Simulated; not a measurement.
Rows from a G0W0 calculation on Sn2SbS2I3 (Cmcm) (G0W0 on LDA, plane waves, PAW; 6×6×2 mesh, 671 empty bands, screening to 70 eV, hard PAW files), in eV. Spin-orbit coupling is left out.

| row | k | band | start | Σx | Σc at the solution | Vxc |
| --- | --- | --- | --- | --- | --- | --- |
| A | (-0.500, -0.500, 0.000) | v2 | 6.896 | -16.175 | 1.446 | -14.726 |
| B | (-0.500, -0.500, 0.000) | v1 | 7.258 | -16.506 | 1.398 | -15.118 |
| C | (-0.500, -0.500, 0.000) | v3 | 6.808 | -16.785 | 1.527 | -15.232 |
| D | (-0.500, -0.500, 0.000) | c2 | 8.284 | -10.005 | -3.222 | -13.764 |
| E | (-0.500, -0.500, 0.000) | c3 | 8.313 | -10.006 | -3.198 | -13.725 |
| F | (-0.500, -0.500, 0.000) | c1 | 7.819 | -9.490 | -2.934 | -12.924 |

Question: Work out each quasiparticle level and how far it moved.

The quasiparticle equation reads E = start + Σx + Σc(E) − Vxc.

| row | E (eV) | shift (eV) |
| --- | --- | --- |
| A | 6.892 | −0.004 |
| B | 7.268 | +0.010 |
| C | 6.782 | −0.026 |
| D | 8.821 | +0.536 |
| E | 8.834 | +0.521 |
| F | 8.319 | +0.500 |

The gap over the computed points goes from 0.56 eV to 1.05 eV.

Limits: not at the basis limit; no spin-orbit coupling.

The run (G0W0, LDA, Sn2SbS2I3, 16 atoms, k-mesh 6×6×2, cutoff 640 eV, 671 empty bands, screening cutoff 70 eV, contour deformation) took 8.3 min on 1 × NVIDIA GB200 (shared by up to 2 runs) with 16 threads of Arm Neoverse V2, shared host.

[Runs of the session that timed out or met a known fault of the program may be left out.]

[Cells called generated may have been cut or substituted from an entry of the Crystallography Open Database or the Materials Project.]

[Hosts, paths, dates, database ids (printed as entryN), source tags and the programs' standing remarks are cut or masked in the printed files.]
